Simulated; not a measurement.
# AlN: the band gap under zero-point and thermal motion

Aim: by how much do lattice vibrations shift the gap of AlN at 0 K and on heating? The cell was relaxed beforehand at this level; its volume lies 2.3 % under that of the starting entry.

Calculated with an electronic-structure code; DFT LDA, scalar-relativistic, plane waves, PAW.

The experiments to compare with:

“Electronic structure and chemical bonding anisotropy investigation of wurtzite AlN” (2011, arxiv:1112.6088) quotes from earlier work for AlN, wurtzite (literature value): lattice constant a (a lattice parameter, reported experimental value) 3.111 Å [Literature experimental value cited in the paper's theory part]; bulk modulus (bulk modulus, reported experimental value) 207.9 GPa [Literature experimental value cited in the paper's theory part].

“Structural, Surface and Optical Studies of m- and c-Face AlN Crystals Grown by Physical Vapor Transport Method” (2023, pmc:10004678) reports for AlN, wurtzite, by micro-Raman, 532 nm excitation (m-face PVT-grown bulk crystal, 300 K): Raman mode (E2(low)) about 247.6 cm⁻¹; Raman mode (A1(TO)) about 610.4 cm⁻¹ [m-face sample; 325 nm excitation gives 609.2 cm-1]; Raman mode (E2(high)) about 656.1 cm⁻¹ [stress-sensitive mode; residual stress in the crystal is evaluated from it]; Raman mode (E1(TO)) about 669.1 cm⁻¹.

The database entry behind the starting cell differs from later determinations by our own check (inner coordinate u about 0.002 short), so it need not match the best structure at ambient conditions.

## (1) Starting point

The structure is hexagonal, space group P6_3mc (No. 186). Conventional cell: a = 3.089 Å, b = 3.089 Å, c = 4.943 Å, α = 90.00°, β = 90.00°, γ = 120.00°. Nearest to Al lie 4 N at 1.88 to 1.89 Å. Nearest to N lie 4 Al at 1.88 to 1.89 Å. Farther neighbours and most contacts between anions are not listed.

Coordinates:

```cif
data_structure
_symmetry_space_group_name_H-M 'P 1'
_symmetry_Int_Tables_number 1
_cell_length_a 3.0888
_cell_length_b 3.0888
_cell_length_c 4.9433
_cell_angle_alpha 90.000
_cell_angle_beta 90.000
_cell_angle_gamma 120.000
_cell_volume 40.84
loop_
_atom_site_label
_atom_site_type_symbol
_atom_site_fract_x
_atom_site_fract_y
_atom_site_fract_z
_atom_site_occupancy
Al1 Al 0.33333 0.66667 0.99901 1
Al2 Al 0.66667 0.33333 0.49901 1
N3 N 0.33333 0.66667 0.38099 1
N4 N 0.66667 0.33333 0.88099 1
```

## (2) Tighter thresholds

The runs that follow take small differences, which need a base closer to rest than an ordinary relaxation gives.

Input file input.yaml:

```yaml
crystal:
  lattice:
    - [3.0887565816, 0.0, 0.0]
    - [-1.5443782908, 2.6749416658, 0.0]
    - [0.0, 0.0, 4.9433143071]
  atoms:
    - { symbol: Al, position: [0.3333333333, 0.6666666667, -0.0009915993] }
    - { symbol: Al, position: [0.6666666667, 0.3333333333, 0.4990084007] }
    - { symbol: "N", position: [0.3333333333, 0.6666666667, 0.3809915993] }
    - { symbol: "N", position: [0.6666666667, 0.3333333333, 0.8809915993] }
kpoints:
  mp_grid: { grid: [9, 9, 6] }
hamiltonian:
  xc: lda
scf:
  occupations: { method: fixed }
output:
  forces: true
  stress: true
  eigenvalues: true
relax:
  adjacent_minimum: "off"
  f_tol: 0.001
  max_steps: 60
  cell: { stress_tol: 0.01 }
```

On the command line:

```console
> dft run input.yaml --threads 16 --pin off --max-ram 61440MiB --backend cuda --events-out ev --progress --plain --runs-dir out
```

Numbers of over 12 decimals in the logs are rounded to 6 here.

The log of the run:

```text
Engine: dft, aarch64-unknown-linux-gnu
Pseudopotentials: kind: paw
Pseudopotential: Al, paw, valence charge 3, recommended cutoff 420 eV (normal), Al.paw
Pseudopotential: N, paw, valence charge 5, recommended cutoff 420 eV (normal), N.paw
Functional definition: SPW92
  exchange = slater_x
  correlation = pw_c
device memory: the entry about to start is reckoned to put 1.2 GiB on a device that reports 182.5 GiB free
GPU FFT provider: cuFFT
GPU libraries: cuBLAS 13.8.1, cuFFT 12.4.0, cuSOLVER 12.3.2
GPU matrix products: emulated (plane waves: as basis.precision tells), large ones in fixed point in workspaces of 1.00 GiB
Crystal: 4 atoms, lattice volume = 40.843 Å³
Basis set: ecut = 420 eV, 785 PW (Γ)
Bands: 12, of which v1, the nominal top of the filled ones, is band 8 counted from 1 (7 counted from 0)
Symmetry: 12 space group operations
Space group: P63mc (ITA 186), of the structure as read, at distance tolerance 3.4e-5 Å
k-points: 48 of 486 (time reversal used)
Non-local potential: Al, projectors of the file, l = 0: 2, l = 1: 2, l = 2: 1
Non-local potential: N, projectors of the file, l = 0: 2, l = 1: 2, l = 2: 1
PAW form: soft (Blöchl's): semilocal exchange-correlation on the pseudo side does not see the compensation charge
PAW frozen core: Al, regenerated for the run's functional, and the local potential with it (the file was generated under x = pbe(κ = 0.804, μ = 0.219515), c = pbe(β = 0.066725))
PAW frozen core: N, regenerated for the run's functional, and the local potential with it (the file was generated under x = pbe(κ = 0.804, μ = 0.219515), c = pbe(β = 0.066725))
PAW one-centre angular grid: Al, 110 points (default); XC on 64 Gauss nodes
PAW one-centre angular grid: N, 110 points (default); XC on 64 Gauss nodes
Initial density: superposition of atomic densities (neutral atoms: chi_scale 0, normalization atom), corrected by the library's trained network
Initial wavefunctions: pseudopotential atomic-orbital guess
GPU buffer pool allocated for 20736 grid points (all kernels)
GPU transforms: local potential and band sums: pruned to the plane-wave sphere, on 24×24×36
Functional: x = slater, c = lda
SCF iter   1: F=—  HF=-1779.727036 eV  |F-HF|=—  |Δ(HF+E_count)|=         —  Δρ=9.41e-3  dr2=4.11e-2  ethr=1.77e-3  ⟨swp⟩=4.7  Hψ=3227  notcnv=0  defer=90
preconditioner: auto → none  [insulator: Δε(μ)=4.339 eV  Ē_g=13.076 eV  n_scr=2 (ndim 8)  ℏωp=23.2 eV  f_vac=0.000  ε∞_Penn≈4.2]
SCF iter   2: F=—  HF=-1779.716213 eV  |F-HF|=—  |Δ(HF+E_count)|=   1.08e-2  Δρ=4.99e-3  dr2=5.63e-3  ethr=2.57e-4  ⟨swp⟩=2.5  Hψ=1356  notcnv=0  defer=96
SCF iter   3: F=—  HF=-1779.714362 eV  |F-HF|=—  |Δ(HF+E_count)|=   1.85e-3  Δρ=1.50e-3  dr2=3.89e-4  ethr=3.52e-5  ⟨swp⟩=2.0  Hψ=966  notcnv=0  defer=96
SCF iter   4: F=—  HF=-1779.714170 eV  |F-HF|=—  |Δ(HF+E_count)|=   1.92e-4  Δρ=1.23e-4  dr2=2.42e-6  ethr=2.43e-6  ⟨swp⟩=2.6  Hψ=977  notcnv=0  defer=96
SCF iter   5: F=—  HF=-1779.714169 eV  |F-HF|=—  |Δ(HF+E_count)|=   4.90e-7  Δρ=6.82e-6  dr2=6.78e-9  ethr=1.51e-8  ⟨swp⟩=2.2  Hψ=960  notcnv=0  defer=3
SCF iter   6: F=-1779.714169 eV  HF=-1779.714169 eV  |F-HF|=3.62e-11  |Δ(HF+E_count)|=   1.60e-9  Δρ=7.44e-7  dr2=1.11e-10  ethr=4.24e-11  ⟨swp⟩=3.6  Hψ=3142  notcnv=0
SCF 1 converged in 6 iterations: F = -1779.714169 eV  dr2 = 1.11e-10
  greatest PAW one-centre occupation: 0.782 electrons in one spin orbital (limit 2), on the N atom at site 3 (counted from 0), in its partial waves of l = 0
relax step   1: F+E_penalty+E_count = -1779.71416931 eV  Δ(F+E_penalty+E_count) = +0.000e0 eV  max|allowed force component| = 7.402e-5 eV/Å  Δτ_max = 0.0000 Å  P = -0.005 GPa  Ω = 40.843 Å³  (6 SCF iters, dr2 threshold 1.00e-7 eV, accepted)
device memory: the entry about to start is reckoned to put 1.2 GiB on a device that reports 182.5 GiB free
GPU FFT provider: cuFFT
GPU libraries: cuBLAS 13.8.1, cuFFT 12.4.0, cuSOLVER 12.3.2
GPU matrix products: emulated (plane waves: as basis.precision tells), large ones in fixed point in workspaces of 1.00 GiB
Initial density: handed on by an earlier stage of this run
Initial wavefunctions: pseudopotential atomic-orbital guess (no wavefunctions were taken with the density)
GPU buffer pool allocated for 20736 grid points (all kernels)
GPU transforms: local potential and band sums: pruned to the plane-wave sphere, on 24×24×36
iter 1 solved again at ethr=4.58e-9 eV; its pass at ethr=3.10e-3 eV (dr2=7.33e-7 eV) is discarded
SCF iter   1: F=—  HF=-1779.714169 eV  |F-HF|=—  |Δ(HF+E_count)|=         —  Δρ=7.64e-7  dr2=1.24e-10  ethr=4.58e-9  ⟨swp⟩=3.1  Hψ=4998  notcnv=0  defer=96
preconditioner: auto → none  [insulator: Δε(μ)=4.416 eV  Ē_g=13.146 eV  n_scr=2 (ndim 8)  ℏωp=23.2 eV  f_vac=0.000  ε∞_Penn≈4.1]
SCF iter   2: F=—  HF=-1779.714169 eV  |F-HF|=—  |Δ(HF+E_count)|=  4.19e-10  Δρ=2.80e-7  dr2=2.06e-11  ethr=1.00e-12  ⟨swp⟩=2.1  Hψ=970  notcnv=0  defer=96
SCF iter   3: F=—  HF=-1779.714169 eV  |F-HF|=—  |Δ(HF+E_count)|=  1.36e-12  Δρ=1.64e-7  dr2=5.44e-12  ethr=1.00e-12  ⟨swp⟩=1.0  Hψ=576  notcnv=0  defer=96
SCF iter   4: F=-1779.714169 eV  HF=-1779.714169 eV  |F-HF|=0.00e0  |Δ(HF+E_count)|=    0.00e0  Δρ=2.62e-8  dr2=1.46e-13  ethr=1.00e-12  ⟨swp⟩=7.8  Hψ=3729  notcnv=0
SCF 2 converged in 4 iterations: F = -1779.714169 eV  dr2 = 1.46e-13
relax step   2: F+E_penalty+E_count = -1779.71416931 eV  Δ(F+E_penalty+E_count) = -1.137e-11 eV  max|allowed force component| = 6.780e-5 eV/Å  Δτ_max = 0.0000 Å  P = -0.005 GPa  Ω = 40.843 Å³  stress off target by 6.45e-3 GPa  SCF on the basis re-selected at this cell (its energy is not comparable with the rows above)  (4 SCF iters)
basis re-selected at this cell: Δ(F+E_penalty+E_count) = -1.137e-11 eV, ΔP = -0.000 GPa vs the last step (what re-selecting the basis moved, of the pressure what is left beyond the Pulay correction that the steps carried, after the strain that the cell walked since its last selection, with what the two solves' SCF thresholds leave and, on support functions, any second-order correction that the steps lacked; it is no  [...]
SCF converged after 4 iterations
Free energy (F): -1779.714169 eV
Harris-Foulkes:  -1779.714169 eV  (|F-HF|=0.00e0)
Internal energy: -1779.714169 eV  (E = F + TS)
E sigma→0 (E₀):  -1779.714169 eV
Fermi energy:    7.101841 eV
--- Per-component energies (eV) ---
  E_band       = 29.472282
  E_kinetic    = 319.539154
  E_local      = -445.261059  (includes V_loc(G=0)·N_el)
  E_nonlocal   = 115.276700
  E_hartree    = 152.625722
  E_xc         = -201.677932
  E_vxc        = -215.783722  (∫ρ·V_xc dr)
  E_paw        = -1124.219043  (= ΣΔE_a)
  E_vpaw       = -49.550422  (= ΣTr[D̂ρ^β])
  E_aug_tail   = 0.000182  (compensation charges beyond the density's cutoff)
  E_ewald      = -596.269414
  E_core_change = 0.271521  (= ΣΔE_core)
  E_smearing   = -0.000000  (= −TS)
  E_closure    = 0.000000  (closes the sum)
  Σ components = -1779.714169   (vs F -1779.714169, Δ=0.00e0)
--- Forces (eV/Å), atoms counted from 1 ---
  atom   1  Al    -0.00000000    -0.00000000     0.00006824
  atom   2  Al    -0.00000000     0.00000000     0.00006824
  atom   3  N     -0.00000000     0.00000000    -0.00006735
  atom   4  N      0.00000000    -0.00000000    -0.00006735
  max |Σ_I F_I| component: 1.76e-6 eV/Å
--- Stress (GPa, compression-positive) ---
       -0.004682       0.000000       0.000000
       -0.000000      -0.004682       0.000000
        0.000000       0.000000      -0.006448
  P = ⅓ Tr σ = -0.0053 GPa (-0.053 kbar)
--- Band table (eV; the first three rows and the last of 48) ---
  k-point 0: bands = [... 4 lower, 6.2152, 6.8738, 6.8738, 7.1018, 11.5183, 13.8382, 17.7582, 18.2127]
  k-point 1: bands = [... 4 lower, 6.2569, 6.5043, 6.8270, 6.8270, 11.9953, 13.9125, 17.5789, 18.1808]
  k-point 2: bands = [... 4 lower, 6.3718, 6.3718, 6.7013, 6.7013, 12.9247, 13.9978, 17.2848, 18.2327]
  k-point 47: bands = [... 4 lower, 3.1179, 3.1179, 6.2950, 6.2950, 14.4627, 14.4627, 14.9356, 14.9356]
--- Relaxed structure (1 steps of the walk, 1 accepted, 1 SCFs on fresh bases) ---
  F+E_penalty+E_count = -1779.71416931 eV   max|allowed force component| = 6.780e-5 eV/Å   (the final SCF, on the basis selected at the relaxed cell)
  cell:  # Å, volume = 40.8429 Å³
    - [3.088757, 0.0, 0.0]
    - [-1.544378, 2.674942, 0.0]
    - [0.0, 0.0, 4.9433143071]
  atoms:
    - { symbol: Al, position: [0.333333, 0.666667, -0.000991599] }
    - { symbol: Al, position: [0.666667, 0.333333, 0.499008] }
    - { symbol: N, position: [0.333333, 0.666667, 0.380992] }
    - { symbol: N, position: [0.666667, 0.333333, 0.880992] }
```

The job ended after 3.5 s (1 × NVIDIA GB200 with 16 threads of Arm Neoverse V2, shared host; peak memory 0.93 GiB).

Little changed from the start: no atom moved by 0.005 Å and no cell edge by 0.1 %.

Numbers from this step:

- free energy: -1779.7142 eV
- pressure: -0.005271 GPa
- energy per atom: -444.9285 eV
- volume per atom: 10.21 Å³
- VBM k: 0, 0, 0
- CBM k: 0, 0, 0
- gap on the ground-state mesh: 4.416 eV
- direct gap on the ground-state mesh: 4.416 eV

## (3) Effective masses

Central differences along 13 directions give the curvature at each extremum. Two step lengths are used, which the caption names.

input.yaml, the sections that differ from step 2:

```yaml
scf:
  occupations: { method: gaussian, width: 0.01 }
  n_extra_bands: 10
output:
  eigenvalues: true
  eigenstates:
    kpoints:
      - [0.0, 0.0, 0.0]
      - [0.003932727, -0.001966364, 0.0]
      - [0.0, 0.003405842, 0.0]
      - [0.0, 0.0, 0.006294023]
      - [0.002780858, 0.001017865, 0.0]
      - [0.002780858, -0.003798723, 0.0]
      - [0.002780858, -0.001390429, 0.004450547]
      - [0.002780858, -0.001390429, -0.004450547]
      [... 204 more points cut here ...]
checkpoint:
  read: start.run
  write: ck
  compress: false
  write_wavefunctions: false
  write_every: 100000
# crystal, kpoints, hamiltonian: as in step 2
# relax: removed
```

The log of the run:

```text
[...]
GPU FFT provider: cuFFT
GPU libraries: cuBLAS 13.8.1, cuFFT 12.4.0, cuSOLVER 12.3.2
[...]
Crystal: 4 atoms, lattice volume = 40.843 Å³
Basis set: ecut = 420 eV, 785 PW (Γ)
Bands: 18, of which v1, the nominal top of the filled ones, is band 8 counted from 1 (7 counted from 0)
Symmetry: 12 space group operations
[...]
k-points: 48 of 486 (time reversal used)
[...]
GPU buffer pool allocated for 20736 grid points (all kernels)
[...]
SCF iter   1: F=—  HF=-1779.714169 eV  |F-HF|=—  |Δ(HF+E_count)|=         —  Δρ=3.53e-8  dr2=3.29e-13  ethr=6.30e-9  ⟨swp⟩=3.0  Hψ=7584  notcnv=0
eigensolver tolerance schedule: the retry pair's looser diagonalisation over-reported the residual by 3061385.64 of it (diagonalisation noise at an unbounded share of the residual, at the tolerance the schedule requests for it); recorded, not acted on — ethr = c·dr2/N_el stays at c = 1.0e-1
[...]
SCF iter   6: F=-1779.714169 eV  HF=-1779.714169 eV  |F-HF|=2.27e-13  |Δ(HF+E_count)|=  6.82e-13  Δρ=2.32e-10  dr2=9.50e-18  ethr=1.00e-12  ⟨swp⟩=1.0  Hψ=1920  notcnv=0
SCF 1 converged in 6 iterations: F = -1779.714169 eV  dr2 = 9.50e-18
[...]
NSCF: frozen V_eff on 212 k-points, pencils in batches of 32, up to order 84
SCF converged after 6 iterations
Free energy (F): -1779.714169 eV
[...]
Internal energy: -1779.714169 eV  (E = F + TS)
E sigma→0 (E₀):  -1779.714169 eV
Fermi energy:    9.310080 eV
[...]
--- Band table (eV; the first three rows and the last of 48) ---
  k-point 0: bands = [... 4 lower, 6.2152, 6.8738, 6.8738, 7.1018, 11.5183, 13.8382, 17.7582, 18.2127, ... 6 higher]
  k-point 1: bands = [... 4 lower, 6.2569, 6.5043, 6.8270, 6.8270, 11.9953, 13.9125, 17.5789, 18.1808, ... 6 higher]
  k-point 2: bands = [... 4 lower, 6.3718, 6.3718, 6.7013, 6.7013, 12.9247, 13.9978, 17.2848, 18.2327, ... 6 higher]
  k-point 47: bands = [... 4 lower, 3.1179, 3.1179, 6.2950, 6.2950, 14.4627, 14.4627, 14.9356, 14.9356, ... 6 higher]
```

The job ended after 2.2 s (1 × NVIDIA GB200 with 16 threads; peak memory 0.93 GiB).

Numbers from this step:

* gap: 4.417 eV
* least direct gap at the extrema: 4.417 eV

Principal masses from central differences at 0.008 and 0.03 1/Å; none where several bands meet, where no mass tensor could be fitted or where the gap at the point is too small for a parabola. Band extrema:

```
      band          point      k1      k2      k3  valleys in the zone  degeneracy  E - E_VBM (eV)  direct gap there (eV)  m1 (m_e)  m2 (m_e)  m3 (m_e)  DOS mass of one valley (m_e)  conductivity mass (m_e)  non-parabolicity (1/eV)
conduction        (0,0,0)       0       0       0                    1           1           4.417                  4.417     0.309      0.32      0.32                         0.316                    0.316                        -
conduction  (0.33,0.33,0)  0.3333  0.3333       0                    2           1           4.924                  7.366     0.388      0.63      0.63                         0.536                    0.522                        -
conduction  (0,-0.5,0.33)       0    -0.5  0.3337                    6           1           4.916                  6.021     0.405     0.451     0.816                          0.53                    0.507                        -
   valence        (0,0,0)       0       0       0                    1           1               0                  4.417     0.255      4.59      4.59                          1.75                    0.687                        -
```

Cartesian directions of the cell. Directional masses, by row:

```
      band          point  branch from the edge  offset from the edge (eV)  m along 100 (m_e)  m along 010 (m_e)  m along 001 (m_e)  m along 110 (m_e)  m along 101 (m_e)  m along 011 (m_e)  m along 111 (m_e)
conduction        (0,0,0)                     1                          0               0.32               0.32              0.309               0.32              0.314              0.314              0.316
conduction  (0.33,0.33,0)                     1                          0              0.632              0.632               0.39              0.632              0.479              0.479               0.52
conduction  (0,-0.5,0.33)                     1                          0              0.451              0.816              0.405              0.581              0.427              0.541              0.507
   valence        (0,0,0)                     1                          0               4.41               4.41              0.254               4.41              0.481              0.481              0.697
```

The refined gap is 4.417 eV, within a few meV of the value on the ground-state mesh.

(Part 1 of 5 ends here.)

[Launcher and loader lines and one remark on files are left out of these logs.]

[Logs are printed without paths, hosts, clocks, repeated set-up lines and the standing remarks that a program may print on its own settings, such as how far it seeks lower states.]

[Hosts, paths, dates, database ids (printed as entryN), source tags and the programs' standing remarks are cut or masked in the printed files.]
